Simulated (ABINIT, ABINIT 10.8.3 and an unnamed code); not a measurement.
## Do two plane-wave codes agree on KCl (Sylvite)?

Aim: repeat a many-body step on KCl (Sylvite) in a second program.

Main program and level: ABINIT 10.8.3 and the unnamed code; PBE and many-body steps on it, plane waves.

Most raw output is cut from this account.

## (1) The starting structure

Symmetry: Fm-3m, No. 225, cubic system. Conventional cell: a = 6.293 Å, b = 6.293 Å, c = 6.293 Å, α = 90.00°, β = 90.00°, γ = 90.00°. Nearest to K lie 6 Cl at 3.15 Å. Nearest to Cl lie 6 K at 3.15 Å. Farther neighbours and most contacts between anions are not listed.

The cell and positions come from the Crystallography Open Database and are kept as given unless a step says otherwise.

## (2) Empty states on the mesh, 4×4×4 mesh, 201 bands

This step: ABINIT 10.8.3; DFT, PBE, plane waves, norm-conserving pseudopotentials.

The sums over transitions need many empty states on a uniform mesh; this step solves for them.

File run.abi:

```
acell 3*1.0 Angstrom
rprim 
  -0.000000000000 3.146470000000 3.146470000000
  3.146470000000 0.000000000000 3.146470000000
  3.146470000000 3.146470000000 -0.000000000000
ntypat 2
znucl 19 17
natom 2
typat 1 2
xred 
  0.000000000000 0.000000000000 0.000000000000
  0.500000000000 0.500000000000 0.500000000000
pp_dirpath "pseudos"
pseudos "K.upf, Cl.upf"
ecut 33
ngkpt 4 4 4
nshiftk 1
shiftk 0 0 0
kptopt 1
chksymbreak 0
irdden 1
istwfk *1
nband 201
prtvol 0
optdriver 6
gwr_task "HDIAGO"
paral_kgb 0
occopt 1
indata_prefix "in"
outdata_prefix "out"
tmpdata_prefix "tmp"
```

Started as:

```sh
> OMP_NUM_THREADS=1 mpirun -n 4 abinit run.abi > log
```

Numbers from this step:

```
gap                                                           : 5.190 eV
k of the valence top                                          : 0, 0, 0
k of the conduction bottom                                    : 0, 0, 0
least direct gap                                              : 5.190 eV
k points computed                                             : 8
lowest point of the top converged band, above the valence top : 112.3479 eV
```

On this mesh the gap is 5.190 eV.

The density comes from a self-consistent run that is not shown.

## (3) Screening, 4×4×4 mesh, 83 bands, screening to 141.5 eV

The RPA dielectric matrix is built and inverted for each q.

This step: RPA screening on PBE, plane waves, norm-conserving pseudopotentials.

run.abi: that of step 2 with these lines changed.

```diff
@@ -20,10 +20,11 @@
 chksymbreak 0
-irdden 1
 istwfk *1
-nband 201
-prtvol 0
-optdriver 6
-gwr_task "HDIAGO"
-paral_kgb 0
 occopt 1
+irdwfk 1
+optdriver 3
+nband 83
+ecuteps 5.2
+inclvkb 2
+awtr 1
+symchi 1
 indata_prefix "in"
```

This step gave:

- ε∞ with local fields, on this mesh, along the program's q direction: 2.177
- the same without local fields: 2.583
- plasma frequency: 18.82 eV
- plane waves in the screening matrix: 259

Local fields lower ε∞ by 16 %.

## (4) ABINIT, norm-conserving, Godby-Needs plasmon pole

The self-energy is evaluated for the states that the input lists, and the levels follow from it, in one-shot runs by the linearised quasiparticle equation.

This step: G0W0 on PBE, plane waves, norm-conserving pseudopotentials.

run.abi: that of step 3 with these lines changed.

```diff
@@ -23,8 +23,15 @@
 irdwfk 1
-optdriver 3
+optdriver 4
 nband 83
+gwcalctyp 0
+ecutsigx 33
+symsigma 1
+nkptgw 1
+kptgw 
+  0.0000000000 0.0000000000 0.0000000000
+bdgw 
+  6 12
 ecuteps 5.2
-inclvkb 2
-awtr 1
-symchi 1
+irdscr 1
+ppmodel 1
 indata_prefix "in"
```

This step gave:

| Quantity | Value |
| --- | --- |
| G0W0 gap on the points computed | 7.965 eV |
| starting gap on the mesh | 5.190 eV |
| k of the valence top | 0, 0, 0 |
| k of the conduction bottom | 0, 0, 0 |
| Z at the valence top | 0.811 |
| Z at the conduction bottom | 0.874 |
| least direct G0W0 gap on the computed points | 7.965 eV |

The gap on the mesh goes from 5.19 eV to 7.96 eV, a correction of +2.78 eV.

## (5) Screening, 4×4×4 mesh, 83 bands, screening to 141.5 eV

This step: RPA screening on PBE, plane waves, norm-conserving pseudopotentials.

run.abi: that of step 4 with these lines changed.

```diff
@@ -23,15 +23,14 @@
 irdwfk 1
-optdriver 4
+optdriver 3
 nband 83
-gwcalctyp 0
-ecutsigx 33
-symsigma 1
-nkptgw 1
-kptgw 
-  0.0000000000 0.0000000000 0.0000000000
-bdgw 
-  6 12
 ecuteps 5.2
-irdscr 1
-ppmodel 1
+inclvkb 2
+awtr 1
+symchi 1
+gwcalctyp 2
+nfreqre 16
+freqremax 40 eV
+nfreqim 8
+spmeth 1
+nomegasf 120
 indata_prefix "in"
```

This step gave:

```yaml
eps_infinity_with_local_fields_on_this_mesh_along_the_program_s_q_direction: 2.183
the_same_without_local_fields: 2.59
plasma_frequency: 18.82 eV
plane_waves_in_the_screening_matrix: 259
```

## (6) ABINIT, norm-conserving, contour deformation

This step: G0W0 on PBE, plane waves, norm-conserving pseudopotentials.

run.abi: that of step 5 with these lines changed.

```diff
@@ -23,14 +23,14 @@
 irdwfk 1
-optdriver 3
+optdriver 4
 nband 83
+gwcalctyp 2
+ecutsigx 33
+symsigma 1
+nkptgw 1
+kptgw 
+  0.0000000000 0.0000000000 0.0000000000
+bdgw 
+  6 12
 ecuteps 5.2
-inclvkb 2
-awtr 1
-symchi 1
-gwcalctyp 2
-nfreqre 16
-freqremax 40 eV
-nfreqim 8
-spmeth 1
-nomegasf 120
+irdscr 1
 indata_prefix "in"
```

Numbers from this step:

| Quantity | Value |
| --- | --- |
| G0W0 gap on the points computed | 7.918 eV |
| starting gap on the mesh | 5.190 eV |
| k of the valence top | 0, 0, 0 |
| k of the conduction bottom | 0, 0, 0 |
| Z at the valence top | 0.798 |
| Z at the conduction bottom | 0.869 |
| least direct G0W0 gap on the computed points | 7.918 eV |

Against G0W0 in ABINIT (4×4×4 mesh, 83 bands, screening to 141.5 eV, Godby-Needs plasmon pole), the gap moves by −0.047 eV.

## (7) the unnamed code, norm-conserving, Godby-Needs plasmon pole

This step: unnamed code; G0W0 on PBE, plane waves, norm-conserving pseudopotentials.

Now the one-shot GW correction: screening in the RPA, then the self-energy of the levels asked for.

File input.yaml:

```yaml
crystal:
  lattice:
    - [0.0, 3.14647, 3.14647]
    - [3.14647, 0.0, 3.14647]
    - [3.14647, 3.14647, 0.0]
  atoms:
    - { symbol: K, position: [0.0, 0.0, 0.0] }
    - { symbol: Cl, position: [0.5, 0.5, 0.5] }
kpoints:
  mp_grid: { grid: [4, 4, 4] }
hamiltonian:
  xc: pbe
  pseudopotentials: { kind: nc, accuracy: standard }
scf:
  occupations: { method: fixed }
gw:
  n_empty_bands: 75
  ecut_chi: 141.5
  qp_bands: [v2, c2]
  qp_kpoints: [[0.0, 0.0, 0.0]]
  screening: { model: godby_needs }
  pair_densities: pseudo
  plasmon_pole_fit_frequency: 18.8177
basis:
  ecutwfc: 897.98
```

Started as:

```sh
> dft run input.yaml --threads 4 --pin off --max-ram 5529MiB --backend cpu --events-out ev --progress --plain --runs-dir out
```

The job ended after 3.6 s (4 threads; peak memory 0.49 GiB).

Numbers from this step:

```
G0W0 gap on the points computed : 7.966 eV
starting gap on the mesh        : 5.189 eV
Z at the valence top            : 0.8086
Z at the conduction bottom      : 0.8732
k of the valence top            : 0, 0, 0
k of the conduction bottom      : 0, 0, 0
gap by the linearised equation  : 7.990 eV
```

Against G0W0 in ABINIT (4×4×4 mesh, 83 bands, screening to 141.5 eV, Godby-Needs plasmon pole), the gap moves by +0.001 eV.

## (8) the unnamed code, PAW, contour deformation

This step: G0W0 on PBE, plane waves, PAW.

input.yaml, the sections that differ from step 7:

```yaml
hamiltonian:
  xc: pbe
gw:
  n_empty_bands: 75
  ecut_chi: 141.5
  qp_bands: [v2, c2]
  qp_kpoints: [[0.0, 0.0, 0.0]]
  screening: { model: contour_deformation }
# crystal, kpoints, scf: as in step 7
# basis: removed
```

Wall time 2.4 s (4 threads); peak memory 0.38 GiB; 7.8 s of CPU time.

Numbers from this step:

```yaml
g0w0_gap_on_the_points_computed: 7.759 eV
starting_gap_on_the_mesh: 5.189 eV
z_at_the_valence_top: 0.8011
z_at_the_conduction_bottom: 0.8685
k_of_the_valence_top: 0, 0, 0
k_of_the_conduction_bottom: 0, 0, 0
gap_by_the_linearised_equation: 7.801 eV
```

Against G0W0 in ABINIT (4×4×4 mesh, 83 bands, screening to 141.5 eV, contour deformation), the gap moves by −0.159 eV.

## (9) the unnamed code, norm-conserving, contour deformation

This step: G0W0 on PBE, plane waves, norm-conserving pseudopotentials.

input.yaml: that of step 8 with these lines changed.

```diff
@@ -12,2 +12,3 @@
   xc: pbe
+  pseudopotentials: { kind: nc, accuracy: standard }
 scf:
@@ -20 +21,4 @@
   screening: { model: contour_deformation }
+  pair_densities: pseudo
+basis:
+  ecutwfc: 897.98
```

Wall time 4 s (4 threads); peak memory 0.47 GiB.

This step gave:

```yaml
g0w0_gap_on_the_points_computed: 7.926 eV
starting_gap_on_the_mesh: 5.189 eV
k_of_the_valence_top: 0, 0, 0
k_of_the_conduction_bottom: 0, 0, 0
gap_by_the_linearised_equation: 7.978 eV
```

Against G0W0 in ABINIT (4×4×4 mesh, 83 bands, screening to 141.5 eV, contour deformation), the gap moves by +0.008 eV.

## (10) Side by side

Times are wall times on the hardware named with each run, good to a factor of about two.

| run | mesh | bands | screening cutoff (eV) | DFT gap (eV) | gap on the mesh (eV) | direct (eV) | ε∞ used | time |
| --- | --- | --- | --- | --- | --- | --- | --- | --- |
| ABINIT, norm-conserving, Godby-Needs plasmon pole | 4×4×4 | 83 | 141.5 | 5.190 | 7.965 | 7.965 | 2.18 | - |
| ABINIT, norm-conserving, contour deformation | 4×4×4 | 83 | 141.5 | 5.190 | 7.918 | 7.918 | 2.18 | - |
| unnamed code, norm-conserving, Godby-Needs plasmon pole | 4×4×4 | 83 | 141.5 | 5.189 | 7.966 | - | 2.17 | 3.6 s |
| unnamed code, PAW, contour deformation | 4×4×4 | 83 | 141.5 | 5.189 | 7.759 | - | 2.17 | 2.4 s |
| unnamed code, norm-conserving, contour deformation | 4×4×4 | 83 | 141.5 | 5.189 | 7.926 | - | 2.17 | 4 s |

## (11) Outcome

```json
{
 "ABINIT, norm-conserving, Godby-Needs plasmon pole": "7.965 eV",
 "ABINIT, norm-conserving, contour deformation": "7.918 eV",
 "unnamed code, norm-conserving, Godby-Needs plasmon pole": "7.966 eV",
 "unnamed code, PAW, contour deformation": "7.759 eV",
 "unnamed code, norm-conserving, contour deformation": "7.926 eV",
 "known limits": "not at the basis limit"
}
```

**Reading.** The unnamed code, norm-conserving, Godby-Needs plasmon pole lies +0.001 eV from ABINIT, norm-conserving, Godby-Needs plasmon pole; the starts differ by −0.0003 eV and the shifts by +0.001 eV. The unnamed code solves the quasiparticle equation for its root while ABINIT linearises it; linearised, the unnamed code gives 7.991 eV, +0.026 eV from ABINIT. The unnamed code, PAW, contour deformation lies −0.159 eV from ABINIT, norm-conserving, contour deformation; the starts differ by −0.001 eV and the shifts by −0.159 eV. The unnamed code solves the quasiparticle equation for its root while ABINIT linearises it; linearised, the unnamed code gives 7.801 eV, −0.117 eV from ABINIT. The unnamed code, norm-conserving, contour deformation lies +0.008 eV from ABINIT, norm-conserving, contour deformation; the starts differ by −0.0003 eV and the shifts by +0.009 eV. The unnamed code solves the quasiparticle equation for its root while ABINIT linearises it; linearised, the unnamed code gives 7.978 eV, +0.060 eV from ABINIT. Rows with PAW differ in potentials and in the treatment of core-valence exchange; only pairs with norm-conserving files and the same frequency model test the programs themselves. The unnamed code builds its density on the GW mesh itself and its time holds the whole chain; ABINIT read a density from a denser mesh. Bands and cutoff are finite, so the gap is not at the basis limit. The miss can reach some tenths of an eV and take either sign; the mesh is an error of its own. In the G0W0 runs levels were corrected at 1 k point alone, so a gap called «on the mesh» is the least over those, and an edge elsewhere would be missed.

[Paths, hosts, dates, memory and timing lines, banners, echoed tables and standing remarks are left out of the program output.]

[Logs are printed without paths, hosts, clocks, repeated set-up lines and the standing remarks that a program may print on its own settings, such as how far it seeks lower states.]

[Runs of the session that timed out or met a known fault of the program may be left out.]

[Hosts, paths, dates, database ids (printed as entryN), source tags and the programs' standing remarks are cut or masked in the printed files.]

[G0W0 gaps are taken among the corrected bands and points alone; a level outside them can change the order at an edge.]

[Where the unnamed code stands beside ABINIT at settings called matched, ABINIT's density can come from a denser mesh and the files from another edition; pairs whose starting gaps differed by over 0.03 eV were left out, so agreement reads better than it is.]
